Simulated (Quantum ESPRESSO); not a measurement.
# BaCoSO: which magnetic order is lowest, part 2 of 3

Does BaCoSO prefer parallel or opposed moments?

Quantum ESPRESSO 7.5; PBE with U = 3.5 eV on Co d (ortho-atomic projectors); plane waves with GBRV 1.5 PBE potentials, no spin-orbit coupling.

So far, absolute magnetization (μB): step 2 (run 1, typed as ferro ++) 6.04.

### Step 3. Run 2 (antiferro +−)

pw.in reads:

```
&CONTROL
  calculation = 'scf'
  prefix = 'pwscf'
  outdir = './tmp'
  pseudo_dir = './pseudo'
  disk_io = 'nowf'
/
&SYSTEM
  ibrav = 0
  celldm(1) = 8
  nat = 8
  ntyp = 5
  ecutwfc = 40
  ecutrho = 280
  nbnd = 51
  occupations = 'smearing'
  smearing = 'fd'
  degauss = 0.00367493
  nspin = 2
  starting_magnetization(1) = 0
  starting_magnetization(2) = 0.1765
  starting_magnetization(3) = -0.1765
  starting_magnetization(4) = 0
  starting_magnetization(5) = 0
/
&ELECTRONS
  conv_thr = 1.6d-08
  electron_maxstep = 150
  mixing_beta = 0.3
/
ATOMIC_SPECIES
Ba    137.3270 ba_pbe_v1.uspp.F.UPF
Co1    58.9332 co_pbe_v1.2.uspp.F.UPF
Co2    58.9332 co_pbe_v1.2.uspp.F.UPF
S      32.0600 s_pbe_v1.4.uspp.F.UPF
O      15.9990 o_pbe_v1.2.uspp.F.UPF
CELL_PARAMETERS alat
   0.4766149123648   -1.5252208681147    0.0000000000000
   0.4766149123648    1.5252208681147    0.0000000000000
   0.0000000000000    0.0000000000000    1.4597057168843
ATOMIC_POSITIONS crystal
Ba      0.6136220000    0.3863780000    0.2500000000
Ba      0.3863780000    0.6136220000    0.7500000000
Co1     0.9056390000    0.0943610000    0.2500000000
Co2     0.0943610000    0.9056390000    0.7500000000
S       0.3095670000    0.6904330000    0.2500000000
S       0.6904330000    0.3095670000    0.7500000000
O       0.0000000000    0.0000000000    0.5000000000
O       0.0000000000    0.0000000000    0.0000000000
K_POINTS automatic
6 6 4 0 0 0
HUBBARD {ortho-atomic}
U Co1-3d 3.5000
U Co2-3d 3.5000
```

On the command line:

```
$ OMP_NUM_THREADS=1 mpirun -n 8 pw.x -nk 8 -in pw.in > pw.out
```

Output:

```text
[banner, memory and clock lines left out]
Program PWSCF v.7.5 starts

     Message from routine setup:
     using ibrav=0 with symmetry is DISCOURAGED, use correct ibrav instead

     bravais-lattice index     =            0
     lattice parameter (alat)  =       8.0000  a.u.
     unit-cell volume          =    1086.5898 (a.u.)^3
     number of atoms/cell      =            8
     number of atomic types    =            5
     number of electrons       =        78.00
     number of Kohn-Sham states=           51
     kinetic-energy cutoff     =      40.0000  Ry
     charge density cutoff     =     280.0000  Ry
     scf convergence threshold =      1.6E-08
     mixing beta               =       0.3000
     number of iterations used =            8  plain     mixing
     Exchange-correlation= SLA  PW   PBE  PBE
                           (   1   4   3   4   0   0   0)
     Hubbard projectors: ortho-atomic
     Hubbard parameters of DFT+U (Dudarev formulation) in eV:
     U(Co1-3d) =  3.5000
     U(Co2-3d) =  3.5000

     Internal variables: lda_plus_u =T, lda_plus_u_kind = 0

     Internal variables: orbital_resolved =F, hub_pot_fix =F, apply_U = F

     celldm(1)=   8.000000  celldm(2)=   0.000000  celldm(3)=   0.000000
     celldm(4)=   0.000000  celldm(5)=   0.000000  celldm(6)=   0.000000

     crystal axes: (cart. coord. in units of alat)
               a(1) = (   0.476615  -1.525221   0.000000 )
               a(2) = (   0.476615   1.525221   0.000000 )
               a(3) = (   0.000000   0.000000   1.459706 )

     reciprocal axes: (cart. coord. in units 2 pi/alat)
               b(1) = (  1.049065 -0.327821  0.000000 )
               b(2) = (  1.049065  0.327821 -0.000000 )
               b(3) = ( -0.000000  0.000000  0.685070 )

     PseudoPot. # 1 for Ba read from file:
     ba_pbe_v1.uspp.F.UPF
     Pseudo is Ultrasoft + core correction, Zval = 10.0

     PseudoPot. # 2 for Co read from file:
     co_pbe_v1.2.uspp.F.UPF
     Pseudo is Ultrasoft + core correction, Zval = 17.0

     PseudoPot. # 3 for Co read from file:
     co_pbe_v1.2.uspp.F.UPF
     Pseudo is Ultrasoft + core correction, Zval = 17.0

     PseudoPot. # 4 for S  read from file:
     s_pbe_v1.4.uspp.F.UPF
     Pseudo is Ultrasoft + core correction, Zval =  6.0

     PseudoPot. # 5 for O  read from file:
     o_pbe_v1.2.uspp.F.UPF
     Pseudo is Ultrasoft + core correction, Zval =  6.0

     atomic species   valence    mass     pseudopotential
     Ba               10.00   137.32700     Ba( 1.00)
     Co1              17.00    58.93320     Co( 1.00)
     Co2              17.00    58.93320     Co( 1.00)
     S                 6.00    32.06000     S ( 1.00)
     O                 6.00    15.99900     O ( 1.00)

     Starting magnetic structure
     atomic species   magnetization
     Ba              0.000
     Co1             0.176
     Co2            -0.176
     S               0.000
     O               0.000

      4 Sym. Ops. (no inversion) found ( 2 have fractional translation)

   Cartesian axes

     site n.     atom                  positions (alat units)
         1        Ba     tau(   1) = (   0.4766149  -0.3465973   0.3649264  )
         2        Ba     tau(   2) = (   0.4766149   0.3465973   1.0947793  )
         3        Co1    tau(   3) = (   0.4766149  -1.2373781   0.3649264  )
         4        Co2    tau(   4) = (   0.4766149   1.2373781   1.0947793  )
         5        S      tau(   5) = (   0.4766149   0.5809048   0.3649264  )
         6        S      tau(   6) = (   0.4766149  -0.5809048   1.0947793  )
         7        O      tau(   7) = (   0.0000000   0.0000000   0.7298529  )
         8        O      tau(   8) = (   0.0000000   0.0000000   0.0000000  )

     number of k points=    39  Fermi-Dirac smearing, width (Ry)=  0.0037
                       cart. coord. in units 2pi/alat
        k(    1) = (   0.0000000   0.0000000   0.0000000), wk =   0.0069444
        k(    2) = (   0.0000000   0.0000000   0.1712674), wk =   0.0138889
        k(    3) = (   0.0000000   0.0000000  -0.3425348), wk =   0.0069444
        k(    4) = (   0.1748442   0.0546369   0.0000000), wk =   0.0277778
        k(    5) = (   0.1748442   0.0546369   0.1712674), wk =   0.0555556
        [... 34 further k-points ...]

     Dense  grid:    85979 G-vectors     FFT dimensions: (  72,  72,  64)

     Smooth grid:    37137 G-vectors     FFT dimensions: (  54,  54,  48)

     Check: negative core charge=   -0.000013
     Generating pointlists ...
     new r_m :   0.2859 (alat units)  2.2874 (a.u.) for type    1
     new r_m :   0.1917 (alat units)  1.5338 (a.u.) for type    2
     new r_m :   0.1917 (alat units)  1.5338 (a.u.) for type    3
     new r_m :   0.2308 (alat units)  1.8464 (a.u.) for type    4
     new r_m :   0.1917 (alat units)  1.5338 (a.u.) for type    5

     Initial potential from superposition of free atoms

     starting charge      75.9699, renormalised to      78.0000

     negative rho (up, down):  9.704E-02 9.704E-02

     STARTING HUBBARD OCCUPATIONS:

     =================== HUBBARD OCCUPATIONS ===================
     ------------------------ ATOM    3 ------------------------
     Tr[ns(  3)] (up, down, total) =   5.00000  2.00000  7.00000
     Atomic magnetic moment for atom   3 =   3.00000
     [... lines left out ...]
     ------------------------ ATOM    4 ------------------------
     Tr[ns(  4)] (up, down, total) =   2.00000  5.00000  7.00000
     Atomic magnetic moment for atom   4 =  -3.00000
     [... lines left out ...]
     Number of occupied Hubbard levels =   14.0000

     Atomic wfc used for Hubbard projectors are orthogonalized

     Starting wfcs are   68 randomized atomic wfcs

     Self-consistent Calculation

     iteration #  1     ecut=    40.00 Ry     beta= 0.30
     Davidson diagonalization with overlap
     ethr =  1.00E-02,  avg # of iterations =  2.9

     =================== HUBBARD OCCUPATIONS ===================
     ------------------------ ATOM    3 ------------------------
     Tr[ns(  3)] (up, down, total) =   4.65975  0.64677  5.30652
     Atomic magnetic moment for atom   3 =   4.01298
     [... lines left out ...]
     ------------------------ ATOM    4 ------------------------
     Tr[ns(  4)] (up, down, total) =   0.64668  4.65976  5.30644
     Atomic magnetic moment for atom   4 =  -4.01308
     [... lines left out ...]
     Number of occupied Hubbard levels =   10.6130

     negative rho (up, down):  9.171E-02 9.171E-02

     total energy              =    -846.95916204 Ry
     estimated scf accuracy    <      10.27245075 Ry

     total magnetization       =    -0.00 Bohr mag/cell
     absolute magnetization    =     8.52 Bohr mag/cell

     iteration #  2     ecut=    40.00 Ry     beta= 0.30
     Davidson diagonalization with overlap
     ethr =  1.00E-02,  avg # of iterations =  3.6

     negative rho (up, down):  9.091E-02 9.091E-02

     total energy              =    -848.51988380 Ry
     estimated scf accuracy    <      22.16993697 Ry

     total magnetization       =     0.00 Bohr mag/cell
     absolute magnetization    =     0.86 Bohr mag/cell

     [... further iterations left out ...]

     iteration # 42     ecut=    40.00 Ry     beta= 0.30
     Davidson diagonalization with overlap
     ethr =  4.68E-11,  avg # of iterations =  1.0

     negative rho (up, down):  8.683E-02 8.683E-02

     total energy              =    -850.61409639 Ry
     estimated scf accuracy    <       0.00000013 Ry

     total magnetization       =    -0.00 Bohr mag/cell
     absolute magnetization    =     5.52 Bohr mag/cell

     iteration # 43     ecut=    40.00 Ry     beta= 0.30
     Davidson diagonalization with overlap
     ethr =  4.68E-11,  avg # of iterations =  2.0

     negative rho (up, down):  8.683E-02 8.683E-02

     Magnetic moment per site  (integrated on atomic sphere of radius R)
     atom   1 (R=0.286)  charge=  7.0526  magn=  0.0030
     atom   2 (R=0.286)  charge=  7.0526  magn= -0.0030
     atom   3 (R=0.192)  charge= 14.2600  magn=  2.2764
     atom   4 (R=0.192)  charge= 14.2598  magn= -2.2769
     atom   5 (R=0.231)  charge=  4.0119  magn=  0.1005
     atom   6 (R=0.231)  charge=  4.0119  magn= -0.1005
     atom   7 (R=0.192)  charge=  5.3480  magn= -0.0002
     atom   8 (R=0.192)  charge=  5.3480  magn= -0.0002

     End of self-consistent calculation

     =================== HUBBARD OCCUPATIONS ===================
     ------------------------ ATOM    3 ------------------------
     Tr[ns(  3)] (up, down, total) =   4.91451  2.47054  7.38505
     Atomic magnetic moment for atom   3 =   2.44397
     [... lines left out ...]
     ------------------------ ATOM    4 ------------------------
     Tr[ns(  4)] (up, down, total) =   2.47017  4.91459  7.38476
     Atomic magnetic moment for atom   4 =  -2.44442
     [... lines left out ...]
     Number of occupied Hubbard levels =   14.7698

     [... lines left out ...]
     the Fermi energy is     9.2210 ev

!    total energy              =    -850.61409643 Ry
     estimated scf accuracy    <       0.00000001 Ry
     smearing contrib. (-TS)   =      -0.00409955 Ry
     internal energy E=F+TS    =    -850.60999688 Ry

     The total energy is F=E-TS. E is the sum of the following terms:
     one-electron contribution =    -609.89085080 Ry
     hartree contribution      =     340.09074316 Ry
     xc contribution           =    -152.51049284 Ry
     ewald contribution        =    -428.49799722 Ry
     Hubbard energy            =       0.19860081 Ry

     total magnetization       =    -0.00 Bohr mag/cell
     absolute magnetization    =     5.52 Bohr mag/cell

     convergence has been achieved in  43 iterations
```

Wall time 5.5 min (8 MPI ranks of Arm Neoverse V1, shared host); peak memory 2 GiB.

Spin moment in the atom's sphere by atom:

```csv
atom,spin moment in the atom's sphere (μB)
Ba1,0.00
Ba2,0.00
Co3,2.28
Co4,-2.28
S5,0.10
S6,-0.10
O7,0.00
O8,0.00
```

Numbers from this step:

- smearing term TS: 0.05578 eV
- magnetization: 0 μB
- absolute magnetization: 5.52 μB
- final state: antiferromagnetic

### Step 4. Start 3: antiferro q=(0,1/2,0) +−−+

This order needs a doubled cell of 16 atoms. The wavevector q is in fractions of the reciprocal vectors of the crystal's primitive cell, as the cells of these inputs are built from it; moments change sign between cells as cos(2π q·R).

pw.in reads:

```
&CONTROL
  calculation = 'scf'
  prefix = 'pwscf'
  outdir = './tmp'
  pseudo_dir = './pseudo'
  disk_io = 'nowf'
/
&SYSTEM
  ibrav = 0
  celldm(1) = 8
  nat = 16
  ntyp = 5
  ecutwfc = 40
  ecutrho = 280
  nbnd = 98
  occupations = 'smearing'
  smearing = 'fd'
  degauss = 0.00367493
  nspin = 2
  starting_magnetization(1) = 0
  starting_magnetization(2) = 0.1765
  starting_magnetization(3) = -0.1765
  starting_magnetization(4) = 0
  starting_magnetization(5) = 0
/
&ELECTRONS
  conv_thr = 3.2d-08
  electron_maxstep = 150
  mixing_beta = 0.3
/
ATOMIC_SPECIES
Ba    137.3270 ba_pbe_v1.uspp.F.UPF
Co1    58.9332 co_pbe_v1.2.uspp.F.UPF
Co2    58.9332 co_pbe_v1.2.uspp.F.UPF
S      32.0600 s_pbe_v1.4.uspp.F.UPF
O      15.9990 o_pbe_v1.2.uspp.F.UPF
CELL_PARAMETERS alat
   0.4766149123648   -1.5252208681147    0.0000000000000
   0.9532298247297    3.0504417362294    0.0000000000000
   0.0000000000000    0.0000000000000    1.4597057168843
ATOMIC_POSITIONS crystal
Ba      0.6136220000    0.1931890000    0.2500000000
Ba      0.6136220000    0.6931890000    0.2500000000
Ba      0.3863780000    0.3068110000    0.7500000000
Ba      0.3863780000    0.8068110000    0.7500000000
Co1     0.9056390000    0.0471805000    0.2500000000
Co2     0.9056390000    0.5471805000    0.2500000000
Co2     0.0943610000    0.4528195000    0.7500000000
Co1     0.0943610000    0.9528195000    0.7500000000
S       0.3095670000    0.3452165000    0.2500000000
S       0.3095670000    0.8452165000    0.2500000000
S       0.6904330000    0.1547835000    0.7500000000
S       0.6904330000    0.6547835000    0.7500000000
O       0.0000000000    0.0000000000    0.5000000000
O       0.0000000000    0.5000000000    0.5000000000
O       0.0000000000    0.0000000000    0.0000000000
O       0.0000000000    0.5000000000    0.0000000000
K_POINTS automatic
6 3 4 0 0 0
HUBBARD {ortho-atomic}
U Co1-3d 3.5000
U Co2-3d 3.5000
```

Output:

```text
     [... lines left out ...]
Program PWSCF v.7.5 starts
     [... lines left out ...]
     number of atoms/cell      =           16
     [... lines left out ...]
     number of electrons       =       156.00
     number of Kohn-Sham states=           98
     kinetic-energy cutoff     =      40.0000  Ry
     charge density cutoff     =     280.0000  Ry
     scf convergence threshold =      3.2E-08
     [... lines left out ...]
      4 Sym. Ops., with inversion, found ( 2 have fractional translation)
     [... lines left out ...]
     number of k points=    30  Fermi-Dirac smearing, width (Ry)=  0.0037
     [... lines left out ...]
     iteration # 28     ecut=    40.00 Ry     beta= 0.30
     [... lines left out ...]
     Magnetic moment per site  (integrated on atomic sphere of radius R)
     atom   1 (R=0.286)  charge=  7.0526  magn= -0.0039
     atom   2 (R=0.286)  charge=  7.0526  magn=  0.0039
     atom   3 (R=0.286)  charge=  7.0526  magn=  0.0039
     atom   4 (R=0.286)  charge=  7.0526  magn= -0.0039
     atom   5 (R=0.192)  charge= 14.2309  magn=  2.3895
     atom   6 (R=0.192)  charge= 14.2309  magn= -2.3895
     atom   7 (R=0.192)  charge= 14.2309  magn= -2.3895
     atom   8 (R=0.192)  charge= 14.2309  magn=  2.3895
     atom   9 (R=0.231)  charge=  4.0264  magn=  0.0006
     atom  10 (R=0.231)  charge=  4.0264  magn= -0.0006
     atom  11 (R=0.231)  charge=  4.0264  magn= -0.0006
     atom  12 (R=0.231)  charge=  4.0264  magn=  0.0006
     atom  13 (R=0.192)  charge=  5.3615  magn=  0.1496
     atom  14 (R=0.192)  charge=  5.3615  magn= -0.1496
     atom  15 (R=0.192)  charge=  5.3615  magn=  0.1496
     atom  16 (R=0.192)  charge=  5.3615  magn= -0.1496
     [... lines left out ...]
     Tr[ns(  5)] (up, down, total) =   4.93479  2.36917  7.30396
     [... lines left out ...]
     Tr[ns(  6)] (up, down, total) =   2.36918  4.93479  7.30396
     [... lines left out ...]
     Tr[ns(  7)] (up, down, total) =   2.36918  4.93479  7.30396
     [... lines left out ...]
     Tr[ns(  8)] (up, down, total) =   4.93479  2.36917  7.30396
     [... lines left out ...]
     the Fermi energy is     9.2790 ev
!    total energy              =   -1701.43239291 Ry
     estimated scf accuracy    <       0.00000003 Ry
     smearing contrib. (-TS)   =      -0.00000000 Ry
     [... lines left out ...]
     total magnetization       =     0.00 Bohr mag/cell
     absolute magnetization    =    11.59 Bohr mag/cell
     convergence has been achieved in  28 iterations
```

Elapsed: 15 min, on 8 MPI ranks; peak memory 4 GiB.

Spin moment in the atom's sphere by atom:

```csv
atom,spin moment in the atom's sphere (μB)
Ba1,0.00
Ba2,0.00
Ba3,0.00
Ba4,0.00
Co5,2.39
Co6,-2.39
Co7,-2.39
Co8,2.39
S9,0.00
S10,0.00
S11,0.00
S12,0.00
O13,0.15
O14,-0.15
O15,0.15
O16,-0.15
```

Numbers from this step:

- smearing term TS: 1.81e-8 eV
- magnetization: 0 μB
- absolute magnetization: 11.59 μB
- final state: antiferromagnetic

### Step 5. Run 4, typed as antiferro q=(0,1/2,0) +−+−

The cell is doubled to 16 atoms to hold this order.

Changes to pw.in since step 4:

```diff
@@ -47,4 +47,4 @@
 Co2     0.9056390000    0.5471805000    0.2500000000
-Co2     0.0943610000    0.4528195000    0.7500000000
-Co1     0.0943610000    0.9528195000    0.7500000000
+Co1     0.0943610000    0.4528195000    0.7500000000
+Co2     0.0943610000    0.9528195000    0.7500000000
 S       0.3095670000    0.3452165000    0.2500000000
```

Output:

```text
     [... lines left out ...]
Program PWSCF v.7.5 starts
     [... lines left out ...]
     number of atoms/cell      =           16
     [... lines left out ...]
     number of electrons       =       156.00
     number of Kohn-Sham states=           98
     kinetic-energy cutoff     =      40.0000  Ry
     charge density cutoff     =     280.0000  Ry
     scf convergence threshold =      3.2E-08
     [... lines left out ...]
      4 Sym. Ops., with inversion, found ( 3 have fractional translation)
     [... lines left out ...]
     number of k points=    30  Fermi-Dirac smearing, width (Ry)=  0.0037
     [... lines left out ...]
     iteration # 28     ecut=    40.00 Ry     beta= 0.30
     [... lines left out ...]
     Magnetic moment per site  (integrated on atomic sphere of radius R)
     atom   1 (R=0.286)  charge=  7.0524  magn= -0.0032
     atom   2 (R=0.286)  charge=  7.0524  magn=  0.0032
     atom   3 (R=0.286)  charge=  7.0524  magn= -0.0032
     atom   4 (R=0.286)  charge=  7.0524  magn=  0.0032
     atom   5 (R=0.192)  charge= 14.2405  magn=  2.3404
     atom   6 (R=0.192)  charge= 14.2405  magn= -2.3404
     atom   7 (R=0.192)  charge= 14.2405  magn=  2.3404
     atom   8 (R=0.192)  charge= 14.2405  magn= -2.3404
     atom   9 (R=0.231)  charge=  4.0252  magn= -0.0009
     atom  10 (R=0.231)  charge=  4.0252  magn=  0.0009
     atom  11 (R=0.231)  charge=  4.0252  magn= -0.0009
     atom  12 (R=0.231)  charge=  4.0252  magn=  0.0009
     atom  13 (R=0.192)  charge=  5.3574  magn=  0.0000
     atom  14 (R=0.192)  charge=  5.3574  magn=  0.0000
     atom  15 (R=0.192)  charge=  5.3574  magn=  0.0000
     atom  16 (R=0.192)  charge=  5.3574  magn=  0.0000
     [... lines left out ...]
     Tr[ns(  5)] (up, down, total) =   4.92569  2.40391  7.32960
     [... lines left out ...]
     Tr[ns(  6)] (up, down, total) =   2.40392  4.92569  7.32961
     [... lines left out ...]
     Tr[ns(  7)] (up, down, total) =   4.92569  2.40391  7.32960
     [... lines left out ...]
     Tr[ns(  8)] (up, down, total) =   2.40392  4.92569  7.32961
     [... lines left out ...]
     the Fermi energy is     9.3570 ev
!    total energy              =   -1701.45078390 Ry
     estimated scf accuracy    <       0.00000002 Ry
     smearing contrib. (-TS)   =      -0.00000000 Ry
     [... lines left out ...]
     total magnetization       =     0.00 Bohr mag/cell
     absolute magnetization    =    10.81 Bohr mag/cell
     convergence has been achieved in  28 iterations
```

Run time: 15 min. Hardware: 8 MPI ranks; peak memory 4 GiB; 2 h of CPU time.

Read from the output:

| Quantity | Value |
| --- | --- |
| smearing term TS | 4.17e-10 eV |
| magnetization | 0 μB |
| absolute magnetization | 10.80 μB |
| final state | antiferromagnetic |
| largest moment | 2.340 μB |

[end of part 2 of 3]

[Logs and program files are shortened in this print: banners, set-up blocks, solver, clock and traceback lines can be left out without a mark of their own.]

[Logs are printed without paths, hosts, clocks, repeated set-up lines and the standing remarks that a program may print on its own settings, such as how far it seeks lower states.]

[Hosts, paths, dates, database ids (printed as entryN), source tags and the programs' standing remarks are cut or masked in the printed files.]

[Where a cell is said to come from a database of computed structures, the database is the Materials Project.]
